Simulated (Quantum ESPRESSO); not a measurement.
## NaNiO2: which magnetic order is lowest

Wanted: the moments of NaNiO2 and the energy of each order that was tried.

Method: PBE with U = 6 eV on Ni d (ortho-atomic projectors); plane waves with GBRV 1.5 PBE potentials, no spin-orbit coupling, in Quantum ESPRESSO 7.5.

### Step 1. Starting point

The structure is monoclinic, space group C2/m (No. 12). Conventional cell: a = 5.330 Å, b = 2.860 Å, c = 5.590 Å, α = 90.00°, β = 110.50°, γ = 90.00°. Nearest to Na lie 6 O at 2.29 to 2.34 Å. Nearest to Ni lie 6 O at 1.95 to 2.17 Å. Nearest to O lie 3 Ni at 1.95 to 2.17 Å and 3 Na at 2.29 to 2.34 Å. Farther neighbours and most contacts between anions are not listed.

As a file:

```cif
data_structure
_symmetry_space_group_name_H-M 'P 1'
_symmetry_Int_Tables_number 1
_cell_length_a 3.0244
_cell_length_b 3.0244
_cell_length_c 5.5900
_cell_angle_alpha 107.974
_cell_angle_beta 107.974
_cell_angle_gamma 56.435
_cell_volume 39.91
loop_
_atom_site_label
_atom_site_type_symbol
_atom_site_fract_x
_atom_site_fract_y
_atom_site_fract_z
_atom_site_occupancy
Na1 Na 0.50000 0.50000 0.50000 1
Ni2 Ni 0.00000 0.00000 0.00000 1
O3 O 0.27800 0.27800 0.79500 1
O4 O 0.72200 0.72200 0.20500 1
```

The cell comes from the Crystallography Open Database.

### Step 2. Run 1, typed as ferro +

The signs are those of the starting moments on the seeded atoms, the atoms that are given a moment.

pw.in

```
&CONTROL
  calculation = 'scf'
  prefix = 'pwscf'
  outdir = './tmp'
  pseudo_dir = './pseudo'
  disk_io = 'nowf'
/
&SYSTEM
  ibrav = 0
  celldm(1) = 8
  nat = 4
  ntyp = 3
  ecutwfc = 40
  ecutrho = 280
  nbnd = 29
  occupations = 'smearing'
  smearing = 'fd'
  degauss = 0.00367493
  nspin = 2
  starting_magnetization(1) = 0
  starting_magnetization(2) = 0.1111
  starting_magnetization(3) = 0
/
&ELECTRONS
  conv_thr = 8d-09
  electron_maxstep = 150
  mixing_beta = 0.3
/
ATOMIC_SPECIES
Na     22.9898 na_pbe_v1.5.uspp.F.UPF
Ni     58.6934 ni_pbe_v1.4.uspp.F.UPF
O      15.9990 o_pbe_v1.2.uspp.F.UPF
CELL_PARAMETERS alat
   0.6295150152660   -0.3377885447769    0.0000000000000
   0.6295150152660    0.3377885447769    0.0000000000000
  -0.4624299811257    0.0000000000000    1.2368251669807
ATOMIC_POSITIONS crystal
Na      0.5000000000    0.5000000000    0.5000000000
Ni      0.0000000000    0.0000000000    0.0000000000
O       0.2780000000    0.2780000000    0.7950000000
O       0.7220000000    0.7220000000    0.2050000000
K_POINTS automatic
10 10 4 0 0 0
HUBBARD {ortho-atomic}
U Ni-3d 6.0000
```

On the command line:

```sh
> OMP_NUM_THREADS=1 mpirun -n 4 pw.x -nk 4 -in pw.in > pw.out
```

Output:

```text
Program PWSCF v.7.5 starts

     Message from routine setup:
     using ibrav=0 with symmetry is DISCOURAGED, use correct ibrav instead

     K-points division:     npool     =       4
     Subspace diagonalization in iterative solution of the eigenvalue problem:

     G-vector sticks info
     --------------------
     sticks:   dense  smooth     PW     G-vecs:    dense   smooth      PW
     Sum         613     343    121                21345     9199    1863

     Using Slab Decomposition

     bravais-lattice index     =            0
     lattice parameter (alat)  =       8.0000  a.u.
     unit-cell volume          =     269.3142 (a.u.)^3
     number of atoms/cell      =            4
     number of atomic types    =            3
     number of electrons       =        39.00
     number of Kohn-Sham states=           29
     kinetic-energy cutoff     =      40.0000  Ry
     charge density cutoff     =     280.0000  Ry
     scf convergence threshold =      8.0E-09
     mixing beta               =       0.3000
     number of iterations used =            8  plain     mixing
     Exchange-correlation= SLA  PW   PBE  PBE
                           (   1   4   3   4   0   0   0)
     Hubbard projectors: ortho-atomic
     Hubbard parameters of DFT+U (Dudarev formulation) in eV:
     U(Ni-3d) =  6.0000

     Internal variables: lda_plus_u =T, lda_plus_u_kind = 0

     Internal variables: orbital_resolved =F, hub_pot_fix =F, apply_U = F

     celldm(1)=   8.000000  celldm(2)=   0.000000  celldm(3)=   0.000000
     celldm(4)=   0.000000  celldm(5)=   0.000000  celldm(6)=   0.000000

     crystal axes: (cart. coord. in units of alat)
               a(1) = (   0.629515  -0.337789   0.000000 )
               a(2) = (   0.629515   0.337789   0.000000 )
               a(3) = (  -0.462430   0.000000   1.236825 )

     reciprocal axes: (cart. coord. in units 2 pi/alat)
               b(1) = (  0.794262 -1.480216  0.296962 )
               b(2) = (  0.794262  1.480216  0.296962 )
               b(3) = ( -0.000000  0.000000  0.808522 )

     PseudoPot. # 1 for Na read from file:
     na_pbe_v1.5.uspp.F.UPF
     Pseudo is Ultrasoft, Zval =  9.0
     Generated by new atomic code, or converted to UPF format
     Using radial grid of  819 points,  5 beta functions with:
                l(1) =   0
                l(2) =   0
                l(3) =   1
                l(4) =   1
                l(5) =   2
     Q(r) pseudized with  8 coefficients,  rinner =    1.250   1.250   1.250
                                                       1.250   1.250

     PseudoPot. # 2 for Ni read from file:
     ni_pbe_v1.4.uspp.F.UPF
     Pseudo is Ultrasoft + core correction, Zval = 18.0
     Generated by new atomic code, or converted to UPF format
     Using radial grid of  865 points,  6 beta functions with:
                l(1) =   0
                l(2) =   0
                l(3) =   1
                l(4) =   1
                l(5) =   2
                l(6) =   2
     Q(r) pseudized with 10 coefficients,  rinner =    0.980   0.980   0.980
                                                       0.980   0.980

     PseudoPot. # 3 for O  read from file:
     o_pbe_v1.2.uspp.F.UPF
     Pseudo is Ultrasoft + core correction, Zval =  6.0
     Generated by new atomic code, or converted to UPF format
     Using radial grid of  737 points,  5 beta functions with:
                l(1) =   0
                l(2) =   0
                l(3) =   1
                l(4) =   1
                l(5) =   2
     Q(r) pseudized with  8 coefficients,  rinner =    0.900   0.900   0.900
                                                       0.900   0.900

     atomic species   valence    mass     pseudopotential
     Na                9.00    22.98980     Na( 1.00)
     Ni               18.00    58.69340     Ni( 1.00)
     O                 6.00    15.99900     O ( 1.00)

     Starting magnetic structure
     atomic species   magnetization
     Na              0.000
     Ni              0.111
     O               0.000

      4 Sym. Ops., with inversion, found

   Cartesian axes

     site n.     atom                  positions (alat units)
         1        Na     tau(   1) = (   0.3983000   0.0000000   0.6184126  )
         2        Ni     tau(   2) = (   0.0000000   0.0000000   0.0000000  )
         3        O      tau(   3) = (  -0.0176215  -0.0000000   0.9832760  )
         4        O      tau(   4) = (   0.8142215  -0.0000000   0.2535492  )

     number of k points=   117  Fermi-Dirac smearing, width (Ry)=  0.0037

     Number of k-points >= 100: set verbosity='high' to print them.

     Dense  grid:    21345 G-vectors     FFT dimensions: (  32,  32,  60)

     Smooth grid:     9199 G-vectors     FFT dimensions: (  24,  24,  45)

     Check: negative core charge=   -0.000009
     Generating pointlists ...
     new r_m :   0.2232 (alat units)  1.7858 (a.u.) for type    1
     new r_m :   0.1902 (alat units)  1.5212 (a.u.) for type    2
     new r_m :   0.1902 (alat units)  1.5212 (a.u.) for type    3

     Initial potential from superposition of free atoms

     starting charge      36.9937, renormalised to      39.0000

     STARTING HUBBARD OCCUPATIONS:

     =================== HUBBARD OCCUPATIONS ===================
     ------------------------ ATOM    2 ------------------------
     Tr[ns(  2)] (up, down, total) =   5.00000  3.00000  8.00000
     Atomic magnetic moment for atom   2 =   2.00000
     [... lines left out ...]
     Number of occupied Hubbard levels =    8.0000

     Atomic wfc used for Hubbard projectors are orthogonalized

     Starting wfcs are   26 randomized atomic wfcs +    3 random wfcs

     Self-consistent Calculation

     iteration #  1     ecut=    40.00 Ry     beta= 0.30
     Davidson diagonalization with overlap
     ethr =  1.00E-02,  avg # of iterations =  5.3

     =================== HUBBARD OCCUPATIONS ===================
     ------------------------ ATOM    2 ------------------------
     Tr[ns(  2)] (up, down, total) =   4.64266  1.43510  6.07776
     Atomic magnetic moment for atom   2 =   3.20757
     [... lines left out ...]
     Number of occupied Hubbard levels =    6.0778

     total energy              =    -500.30919697 Ry
     estimated scf accuracy    <      10.67733216 Ry

     total magnetization       =     3.29 Bohr mag/cell
     absolute magnetization    =     3.37 Bohr mag/cell

     iteration #  2     ecut=    40.00 Ry     beta= 0.30
     Davidson diagonalization with overlap
     ethr =  1.00E-02,  avg # of iterations =  2.4

     total energy              =    -502.14550559 Ry
     estimated scf accuracy    <       6.86075358 Ry

     total magnetization       =     0.86 Bohr mag/cell
     absolute magnetization    =     0.87 Bohr mag/cell

     iteration #  3     ecut=    40.00 Ry     beta= 0.30
     Davidson diagonalization with overlap
     ethr =  1.00E-02,  avg # of iterations =  1.9

     total energy              =    -502.88893003 Ry
     estimated scf accuracy    <       0.74244705 Ry

     total magnetization       =     2.98 Bohr mag/cell
     absolute magnetization    =     2.99 Bohr mag/cell

     [... further iterations left out ...]

     iteration # 16     ecut=    40.00 Ry     beta= 0.30
     Davidson diagonalization with overlap
     ethr =  2.53E-09,  avg # of iterations =  1.2

     total energy              =    -503.08716670 Ry
     estimated scf accuracy    <       0.00000030 Ry

     total magnetization       =     1.00 Bohr mag/cell
     absolute magnetization    =     1.54 Bohr mag/cell

     iteration # 17     ecut=    40.00 Ry     beta= 0.30
     Davidson diagonalization with overlap
     ethr =  7.64E-10,  avg # of iterations =  2.0

     total energy              =    -503.08716758 Ry
     estimated scf accuracy    <       0.00000013 Ry

     total magnetization       =     1.00 Bohr mag/cell
     absolute magnetization    =     1.54 Bohr mag/cell

     iteration # 18     ecut=    40.00 Ry     beta= 0.30
     Davidson diagonalization with overlap
     ethr =  3.42E-10,  avg # of iterations =  1.0

     total energy              =    -503.08716779 Ry
     estimated scf accuracy    <       0.00000007 Ry

     total magnetization       =     1.00 Bohr mag/cell
     absolute magnetization    =     1.54 Bohr mag/cell

     iteration # 19     ecut=    40.00 Ry     beta= 0.30
     Davidson diagonalization with overlap
     ethr =  1.69E-10,  avg # of iterations =  2.0

     Magnetic moment per site  (integrated on atomic sphere of radius R)
     atom   1 (R=0.223)  charge=  7.9751  magn=  0.0007
     atom   2 (R=0.190)  charge= 15.2719  magn=  1.1674
     atom   3 (R=0.190)  charge=  5.3308  magn= -0.0958
     atom   4 (R=0.190)  charge=  5.3308  magn= -0.0958

     End of self-consistent calculation

     =================== HUBBARD OCCUPATIONS ===================
     ------------------------ ATOM    2 ------------------------
     Tr[ns(  2)] (up, down, total) =   4.68333  3.48164  8.16497
     Atomic magnetic moment for atom   2 =   1.20169
     [... lines left out ...]
     Number of occupied Hubbard levels =    8.1650

     Number of k-points >= 100: set verbosity='high' to print the bands.

     the Fermi energy is     8.7551 ev

!    total energy              =    -503.08716822 Ry
     estimated scf accuracy    <          6.8E-09 Ry
     smearing contrib. (-TS)   =      -0.00014832 Ry
     internal energy E=F+TS    =    -503.08701990 Ry

     The total energy is F=E-TS. E is the sum of the following terms:
     one-electron contribution =    -345.29711842 Ry
     hartree contribution      =     191.49811945 Ry
     xc contribution           =     -64.55617884 Ry
     ewald contribution        =    -284.86759724 Ry
     Hubbard energy            =       0.13575515 Ry

     total magnetization       =     1.00 Bohr mag/cell
     absolute magnetization    =     1.54 Bohr mag/cell

     convergence has been achieved in  19 iterations

=------------------------------------------------------------------------------=
   JOB DONE.
=------------------------------------------------------------------------------=
```

Wall time 42 s (4 MPI ranks of Intel Xeon Platinum 8488C (Sapphire Rapids), shared host); peak memory 0.49 GiB.

Spin moment in the atom's sphere by atom:

```tsv
atom	spin moment in the atom's sphere (μB)
Na1	0.00
Ni2	1.17
O3	-0.10
O4	-0.10
```

This step gave:

```yaml
smearing_term_ts: 0.002018 eV
magnetization: 1 μB
absolute_magnetization: 1.538 μB
final_state: ferromagnetic
```

(Part 1 of 3 ends here.)

[Logs and program files are shortened in this print: banners, set-up blocks, solver, clock and traceback lines can be left out without a mark of their own.]

[Logs are printed without paths, hosts, clocks, repeated set-up lines and the standing remarks that a program may print on its own settings, such as how far it seeks lower states.]

[Hosts, paths, dates, database ids (printed as entryN), source tags and the programs' standing remarks are cut or masked in the printed files.]

[Where a cell is said to come from a database of computed structures, the database is the Materials Project.]
